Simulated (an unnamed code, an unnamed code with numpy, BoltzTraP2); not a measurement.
# Band extrema and thermoelectric coefficients of KI, part 2 of 2

Wanted: the gap, valleys, effective masses and constant-relaxation-time transport of KI.

unnamed code; DFT LDA, scalar-relativistic, plane waves, PAW.

So far, gap on the ground-state mesh (eV): step 2 (a first look on a coarse mesh) 2.98; step 3 (relaxation) 3.32; step 6 (band mesh and path) 3.32. The relaxed cell has a = 4.121 Å (conventional setting).

### 7. Curvature at the band edges

The curvature is taken from levels at small steps around each extremum, in 13 directions and at two step lengths.

input.yaml reads:

```yaml
crystal:
  lattice:
    - [4.1212133185, 0.0, 0.0]
    - [0.0, 4.1212133185, 0.0]
    - [0.0, 0.0, 4.1212133185]
  atoms:
    - { symbol: K, position: [0.0, 0.0, 0.0] }
    - { symbol: I, position: [0.5, 0.5, 0.5] }
kpoints:
  mp_grid: { grid: [6, 6, 6] }
hamiltonian:
  xc: lda
scf:
  occupations: { method: gaussian, width: 0.01 }
  n_extra_bands: 8
output:
  eigenvalues: true
  eigenstates:
    kpoints:
      - [0.0, 0.0, 0.0]
      - [0.005247292, 0.0, 0.0]
      - [0.0, 0.005247292, 0.0]
      - [0.0, 0.0, 0.005247292]
      - [0.003710396, 0.003710396, 0.0]
      - [0.003710396, -0.003710396, 0.0]
      - [0.003710396, 0.0, 0.003710396]
      - [0.003710396, 0.0, -0.003710396]
      [... 151 more points cut here ...]
checkpoint:
  read: start.run
  write: ck
  compress: false
  write_wavefunctions: false
  write_every: 100000
```

Launch:

```bash
dft run input.yaml --threads 2 --pin off --max-ram 5120MiB --backend cpu --events-out ev --progress --plain --runs-dir out
```

Numbers of over 12 decimals in the logs are rounded to 6 here.

Log:

```text
[...]
Crystal: 2 atoms, lattice volume = 69.996 Å³
Basis set: ecut = 420 eV, 1357 PW (Γ)
Bands: 21, of which v1, the nominal top of the filled ones, is band 13 counted from 1 (12 counted from 0)
Symmetry: 48 space group operations
[...]
k-points: 20 of 216
[...]
SCF iter   3: F=-8855.031146 eV  HF=-8855.031146 eV  |F-HF|=3.64e-12  |Δ(HF+E_count)|=  1.82e-12  Δρ=1.09e-7  dr2=3.07e-12  ethr=1.00e-12  ⟨swp⟩=1.0  Hψ=920  notcnv=0
SCF 1 converged in 3 iterations: F = -8855.031146 eV  dr2 = 3.07e-12
[...]
SCF converged after 3 iterations
Free energy (F): -8855.031146 eV
[...]
Internal energy: -8855.031146 eV  (E = F + TS)
E sigma→0 (E₀):  -8855.031146 eV
Fermi energy:    6.508482 eV
[...]
--- Band table (eV; the first three rows and the last of 20) ---
  k-point 0: bands = [... 9 lower, -6.7736, 4.4074, 4.4074, 4.4074, 8.1693, 9.1294, 9.1294, 13.2060, ... 4 higher]
  k-point 1: bands = [... 9 lower, -6.6263, 3.5872, 4.4208, 4.4208, 8.7791, 9.3440, 10.0038, 13.1128, ... 4 higher]
  k-point 2: bands = [... 9 lower, -6.3663, 2.4659, 4.4467, 4.4467, 9.7451, 9.9640, 11.6615, 12.7590, ... 4 higher]
  k-point 19: bands = [... 9 lower, -6.0543, 2.7567, 2.7567, 2.7567, 10.3393, 10.3393, 10.3393, 13.9298, ... 4 higher]
```

Run time: 4.8 s. Hardware: 2 threads of Arm Neoverse V2, shared host; peak memory 0.35 GiB.

This step gave:

```yaml
gap: 3.322 eV
least_direct_gap_at_the_extrema: 3.53 eV
```

Principal masses from central differences at 0.008 and 0.03 1/Å; none where several bands meet, where no mass tensor could be fitted or where the gap at the point is too small for a parabola. Band extrema:

```csv
band,point,k1,k2,k3,valleys in the zone,degeneracy,E - E_VBM (eV),direct gap there (eV),m1 (m_e),m2 (m_e),m3 (m_e),DOS mass of one valley (m_e),conductivity mass (m_e),non-parabolicity (1/eV)
conduction,Γ,0,0,0,1,1,3.322,3.762,0.261,0.261,0.261,0.261,0.261,-
conduction,M,0,-0.5,-0.5,3,1,3.53,3.53,0.405,0.405,0.647,0.474,0.463,-
valence,M,0,-0.5,-0.5,3,1,0,3.53,0.286,2.04,2.04,1.06,0.669,-
```

Cartesian directions of the cell. Directional masses, by row:

```csv
band,point,branch from the edge,offset from the edge (eV),m along 100 (m_e),m along 010 (m_e),m along 001 (m_e),m along 110 (m_e),m along 101 (m_e),m along 011 (m_e),m along 111 (m_e)
conduction,Γ,1,0,0.261,0.261,0.261,0.261,0.261,0.261,0.261
conduction,M,1,0,0.647,0.405,0.405,0.499,0.499,0.405,0.463
valence,M,1,0,0.286,2.04,2.04,0.501,0.501,2.04,0.67
```

The band alignment (eV, zero at the valence-band maximum):

```csv
,energy (eV)
conduction Γ,3.32
conduction M,3.53
valence M,0.00
```

The refined gap is 3.322 eV, within a few meV of the value on the ground-state mesh. Spin–orbit coupling is left out, and with these heavy atoms it can move the edges and change the masses.

### 8. Transport from the interpolated bands

Boltzmann transport with one relaxation time: doping only moves the chemical potential, and τ drops out of the Seebeck and Hall coefficients.

This step: DFT LDA, scalar-relativistic, plane waves, PAW (unnamed code with numpy post-processing).

This step gave:

```yaml
hole_density_of_states_mass_at_300_k: 2.32 m_e, all valleys
electron_density_of_states_mass_at_300_k: 0.265 m_e, all valleys; rough where light
gap_used: 3.322 eV
```

Rigid bands, constant relaxation time; rows that the mesh does not resolve are left out; x, y and z agree. Transport, by row, the first 40 of 48 rows:

```csv
T (K),"doping (cm^-3, + holes)",mu - E_VBM (eV),S x (uV/K),sigma/tau x (1/(Ω m s)),kappa_e/tau x (W/(m K s)),S² sigma/tau x (W/(m K² s)),"R_H, B along z (cm³/C)",Lorenz number (1e-8 V²/K²),conductivity mass (m_e),minority/majority carriers,mean S with tau ~ 1/DOS (uV/K)
300,-1.00e21,3.81,-32.4,6.04e19,4.34e14,6.34e10,-0.00615,2.4,0.467,8.70e-66,-16.7
300,-3.00e20,3.635,-61.8,2.07e19,1.47e14,7.91e10,-0.021,2.37,0.408,2.60e-62,-20.8
300,-1.00e20,3.541,-80.7,8.09e18,6.58e13,5.27e10,-0.0633,2.71,0.348,2.90e-60,25.2
300,-3.00e19,3.442,-90,2.83e18,2.12e13,2.29e10,-0.208,2.5,0.299,4.50e-58,-38.2
300,-1.00e19,3.373,-147,9.94e17,6.39e12,2.15e10,-0.623,2.14,0.283,1.90e-56,-100.4
300,-3.00e18,3.326,-235.3,3.05e17,1.81e12,1.69e10,-2.07,1.98,0.277,4.00e-55,-186.6
300,-1.00e18,3.292,-325.2,1.02e17,5.92e11,1.08e10,-6.22,1.93,0.276,4.40e-54,-275.1
300,-1.00e17,3.231,-521.5,1.02e16,5.86e10,2.79e9,-62.3,1.9,0.275,4.80e-52,-470.4
300,1.00e17,0.1755,802.1,3.94e15,2.25e10,2.54e9,32.4,1.9,0.714,4.80e-52,747.4
300,1.00e18,0.1159,603.8,3.94e16,2.25e11,1.44e10,3.24,1.9,0.714,4.80e-54,549.1
300,3.00e18,0.0873,509.4,1.18e17,6.75e11,3.07e10,1.08,1.9,0.715,5.30e-55,454.7
300,1.00e19,0.0555,406.3,3.94e17,2.26e12,6.50e10,0.324,1.91,0.715,4.60e-56,352.1
300,3.00e19,0.0252,313.7,1.18e18,6.81e12,1.16e11,0.108,1.93,0.717,4.80e-57,260.4
300,1.00e20,-0.0126,216.6,3.90e18,2.32e13,1.83e11,0.032,1.98,0.723,3.30e-58,166.1
300,3.00e20,-0.0585,138.8,1.14e19,7.20e13,2.20e11,0.0104,2.1,0.74,1.90e-59,93.2
300,1.00e21,-0.1394,77.3,3.57e19,2.47e14,2.13e11,0.00289,2.31,0.79,2.50e-61,38.1
600,-1.00e21,3.803,-63.6,5.98e19,8.26e14,2.42e11,-0.00616,2.3,0.471,3.20e-33,-32
600,-3.00e20,3.618,-111.5,2.03e19,2.83e14,2.52e11,-0.0211,2.32,0.416,3.80e-31,-21.9
600,-1.00e20,3.506,-150.4,7.66e18,1.23e14,1.73e11,-0.064,2.67,0.368,9.90e-30,-19.6
600,-3.00e19,3.404,-196.6,2.57e18,4.36e13,9.94e10,-0.213,2.82,0.329,2.40e-28,-87.2
600,-1.00e19,3.327,-265.3,9.00e17,1.47e13,6.33e10,-0.635,2.72,0.313,3.20e-27,-168.4
600,-3.00e18,3.256,-358.9,2.75e17,4.38e12,3.54e10,-2.11,2.65,0.307,4.10e-26,-266.3
600,-1.00e18,3.197,-450.5,9.22e16,1.46e12,1.87e10,-6.34,2.63,0.306,3.90e-25,-359.2
600,-1.00e17,3.076,-647.6,9.25e15,1.45e11,3.88e9,-63.4,2.62,0.305,4.00e-23,-556.8
600,1.00e17,0.4102,906.3,3.67e15,4.52e10,3.01e9,30.1,2.05,0.769,4.00e-23,838.3
600,1.00e18,0.2911,707.9,3.66e16,4.52e11,1.84e10,3.01,2.05,0.769,4.00e-25,639.9
600,3.00e18,0.2341,613.3,1.10e17,1.36e12,4.14e10,1,2.05,0.769,4.50e-26,545.4
600,1.00e19,0.1715,509.8,3.66e17,4.52e12,9.52e10,0.3,2.06,0.769,4.00e-27,441.9
600,3.00e19,0.1135,416,1.10e18,1.36e13,1.90e11,0.0999,2.06,0.771,4.30e-28,348.2
600,1.00e20,0.0472,315.1,3.63e18,4.55e13,3.61e11,0.0298,2.09,0.775,3.60e-29,247.7
600,3.00e20,-0.0206,228.2,1.07e19,1.38e14,5.59e11,0.0097,2.14,0.788,3.20e-30,161.4
600,1.00e21,-0.1163,147.8,3.40e19,4.66e14,7.44e11,0.0027,2.28,0.828,1.50e-31,80.8
900,-1.00e21,3.79,-92.1,5.90e19,1.18e15,5.00e11,-0.00617,2.22,0.478,3.50e-22,-43.6
900,-3.00e20,3.589,-152.5,1.97e19,4.01e14,4.59e11,-0.0211,2.26,0.428,1.60e-20,-40.8
900,-1.00e20,3.459,-209.9,7.20e18,1.63e14,3.17e11,-0.0643,2.51,0.391,2.50e-19,-68.1
900,-3.00e19,3.341,-283,2.31e18,5.61e13,1.85e11,-0.215,2.7,0.365,3.80e-18,-144.5
900,-1.00e19,3.245,-364.5,7.94e17,1.96e13,1.05e11,-0.647,2.75,0.355,3.90e-17,-230.3
900,-3.00e18,3.148,-462.9,2.41e17,5.98e12,5.16e10,-2.16,2.76,0.351,4.60e-16,-330.7
900,-1.00e18,3.062,-556,8.06e16,2.00e12,2.49e10,-6.47,2.76,0.35,4.20e-15,-424.4
900,-1.00e17,2.882,-753.7,8.07e15,2.01e11,4.58e9,-64.7,2.77,0.349,4.20e-13,-622.4
```

Mean of the diagonal. Table of Seebeck coefficient by p-type doping:

```csv
p-type doping (cm^-3),300 K (μV/K),600 K (μV/K),900 K (μV/K)
1.0e17,802,906,977
1.0e18,604,708,778
3.0e18,509,613,684
1.0e19,406,510,580
3.0e19,314,416,486
1.0e20,217,315,384
3.0e20,139,228,294
1.0e21,77.3,148,204
```

The density of states has structure finer than the step of the table below, so its rows give means over 0.25 eV, whole bins alone (the curve runs from -1.5 to 4.82 eV). Peaks (eV: height): -0.420: 4.91.

Table of density of states by energy, zero at the valence-band maximum; means over each step:

```csv
energy (eV),density of states (states/eV/cell)
-1.25,1.94
-1.00,1.99
-0.75,2.20
-0.50,3.47
-0.25,1.66
0.00,0.221
0.25,0
0.50,0
0.75,0
1.00,0
1.25,0
1.50,0
1.75,0
2.00,0
2.25,0
2.50,0
2.75,0
3.00,0
3.25,0.00232
3.50,0.0700
3.75,0.302
4.00,0.492
4.25,0.716
4.50,1.11
```

Settings: bands on 16×16×16 points, 1115 star functions (5 a point), sums on 96×96×96; no shift of the gap.

The thermal density-of-states mass of electrons, 0.27 mₑ, agrees with 0.26 mₑ from the curvature and the valley count.

### 9. The same bands in BoltzTraP2

BoltzTraP2 reads the same dense bands, as an independent check.

This step: DFT LDA, scalar-relativistic, plane waves, PAW; rigid bands, constant relaxation time (BoltzTraP2 26.3.1).

Launch:

```bash
btp2 -vv -n 2 interpolate -m 5 -e -0.2 -E 0.2 boltztrap.boltztrap
btp2 -vv -n 2 integrate interpolation.bt2 250:800:250
```

Log:

```text
[... loader messages cut ...]
INFO    │ successfully loaded a VASP calculation
INFO    │ Fermi energy: 0.239182
INFO    │ Number of independent second-order linear response tensors: 1
INFO    │ Nvalence (before BANDANA) = 26.0
INFO    │ BANDANA output
INFO    │ 10 0.074101 0.161969 True
INFO    │ 11 0.101308 0.163869 True
INFO    │ 12 0.101308 0.178147 True
INFO    │ 13 0.300217 0.395509 True
INFO    │ 14 0.335498 0.407720 True
INFO    │ 15 0.335498 0.442182 True
INFO    │ 16 0.411891 0.511912 True
INFO    │ Nvalence (after BANDANA chops off low and high lying bands) = 6.0
INFO    │ there are 165 irreducible k points in the input
INFO    │ 825 irreducible k points have been requested
INFO    │ 48 unique rotations
INFO    │ 39600 total k points in the sphere
INFO    │ 1052 irreducible k points have been generated
INFO    │ the interpolation took 0.224 s
INFO    │ about to save the results to <dir>
INFO    │ saving the results took 0.0554 s
INFO    │ successfully loaded a BT2 calculation
INFO    │ Fermi energy: 0.239182
INFO    │ sucessfully loaded interpolation.bt2
INFO    │ rebuilding the bands took 0.524 s
INFO    │ computing the DOS took 0.315 s
INFO    │ smoothing the DOS took 0.000649 s
INFO    │ Temperatures: [250. 500. 750.]
INFO    │ Fermi level from DFT: 0.239182
INFO    │ Refined Fermi level: 0.239241
INFO    │ Intrinsic chemical potential for each T: [0.2392415 0.2392415 0.2392415]
INFO    │ Chemical potentials: [0.09615204 0.09654786 0.09694368 0.0973395  0.09773532 0.09813114
INFO    │  ...
INFO    │ computing the FD moments took 0.347 s
INFO    │ trace output file: interpolation.trace
INFO    │ conductivity/seebeck output file: interpolation.condtens
INFO    │ Hall coefficient output file: interpolation.halltens
INFO    │ JSON output file: interpolation.btj
```

Run time: 4.9 s. Hardware: 2 threads; peak memory 0.37 GiB.

Resolved: 1.6 or more steps of the interpolation mesh to the thermal or Fermi wavevector, and some 400 points in the thermal shell; interpolated between the rows of .condtens and .halltens to the stated doping; x, y and z agree. Transport, by row:

```csv
T (K),"doping (cm^-3, + holes)",mu - E_VBM (eV),S x (uV/K),sigma/tau x (1/(Ω m s)),kappa_e/tau x (W/(m K s)),"R_H xyz, B along z (cm³/C)",resolved by the mesh
250,-1.00e21,3.81,-24.6,6.06e19,3.56e14,-0.0062,no
250,-3.00e20,3.637,-52.7,2.13e19,1.22e14,-0.0205,no
250,-1.00e20,3.544,-64.2,8.29e18,5.30e13,-0.062,no
250,-3.00e19,3.444,-77,2.74e18,1.84e13,-0.216,no
250,-1.00e19,3.378,-132.4,1.02e18,5.01e12,-0.608,no
250,-1.00e18,3.304,-299.6,1.02e17,5.15e11,-6.31,no
250,1.00e18,0.091,580.9,3.92e16,1.77e11,3.35,yes
250,1.00e19,0.0403,382.8,3.94e17,1.80e12,0.332,yes
250,3.00e19,0.0144,289.2,1.19e18,5.57e12,0.109,yes
250,1.00e20,-0.0191,192.8,3.92e18,1.95e13,0.0323,yes
250,3.00e20,-0.0623,117.8,1.15e19,6.09e13,0.0104,no
250,1.00e21,-0.1419,68.3,3.63e19,2.01e14,0.00287,no
500,-1.00e21,3.805,-52.7,5.97e19,7.00e14,-0.0062,yes
500,-3.00e20,3.624,-96.5,2.06e19,2.38e14,-0.0209,yes
500,-1.00e20,3.519,-128,7.83e18,1.06e14,-0.0637,no
500,-3.00e19,3.419,-162.7,2.67e18,3.71e13,-0.211,no
500,-1.00e19,3.347,-227.1,9.40e17,1.20e13,-0.627,yes
500,-1.00e18,3.233,-410.9,9.61e16,1.15e12,-6.28,yes
500,1.00e18,0.2294,677.9,3.74e16,3.72e11,3.11,yes
500,1.00e19,0.1295,480,3.74e17,3.75e12,0.31,yes
500,3.00e19,0.0808,386.4,1.12e18,1.13e13,0.103,yes
500,1.00e20,0.0241,286.1,3.71e18,3.80e13,0.0307,yes
500,3.00e20,-0.0361,201.2,1.09e19,1.16e14,0.01,yes
500,1.00e21,-0.1263,125.8,3.46e19,3.95e14,0.00278,yes
750,-1.00e21,3.796,-77.7,5.92e19,1.01e15,-0.00619,yes
750,-3.00e20,3.604,-132.6,2.01e19,3.43e14,-0.021,yes
750,-1.00e20,3.484,-181.7,7.44e18,1.44e14,-0.064,yes
750,-3.00e19,3.375,-243.6,2.44e18,5.09e13,-0.214,yes
750,-1.00e19,3.29,-319.5,8.45e17,1.77e13,-0.64,yes
750,-1.00e18,3.133,-508.1,8.61e16,1.79e12,-6.4,yes
750,1.00e18,0.3897,745.8,3.51e16,5.55e11,2.87,yes
750,1.00e19,0.2405,547.8,3.51e17,5.57e12,0.287,yes
750,3.00e19,0.1685,453.8,1.05e18,1.67e13,0.0954,yes
750,1.00e20,0.0874,352.3,3.48e18,5.59e13,0.0284,yes
750,3.00e20,0.0074,263.7,1.03e19,1.68e14,0.00926,yes
750,1.00e21,-0.0982,178.6,3.29e19,5.52e14,0.00257,yes
```

### 10. Summary of results

```
gap                                                      : 3.322 eV, indirect
valence-band maximum                                     : M
conduction-band minimum                                  : Γ
electron masses (mₑ)                                     : 0.261, 0.261, 0.261
hole masses (mₑ)                                         : 0.286, 2.04, 2.04
hole valleys                                             : 3
Seebeck coefficient at 300 K, n-type 1e19 cm⁻³ (x, y, z) : -147, -147, -147 µV/K
Seebeck coefficient at 300 K, p-type 1e19 cm⁻³ (x, y, z) : 406, 406, 406 µV/K
```

KI has an indirect gap of 3.32 eV at this level, from M to Γ, with conductivity masses of 0.26 mₑ (from the curvature) for electrons and 0.67 mₑ for holes. The conduction valley is nearly isotropic. A second conduction valley lies only 0.208 eV higher and fills at high doping or temperature. At 1e20 cm⁻³ and 300 K the power factor over τ is larger for holes, by a factor of 3.5; equal relaxation times are assumed, which favours heavy bands. Between 1e17 and 1e18 cm⁻³ the Seebeck coefficient of holes falls by 198 µV/K, the (k/e) ln 10 = 198 µV/K a decade of a non-degenerate gas. Holes in wide-gap halides tend to trap themselves and hop, and such crystals are hard to dope, so the p-type rows are formal. The order of the valleys is fragile: by their volume potentials in LDA the M valley drops below the Γ valley at a volume change of about -4.6 %. Semilocal functionals usually give gaps that are too small, and light masses that are too light along with them. Spin–orbit coupling is left out, which can shift and split bands of the heavier elements.

[Launcher and loader lines and one remark on files are left out of these logs.]

[Logs are printed without paths, hosts, clocks, repeated set-up lines and the standing remarks that a program may print on its own settings, such as how far it seeks lower states.]

[Hosts, paths, dates, database ids (printed as entryN), source tags and the programs' standing remarks are cut or masked in the printed files.]
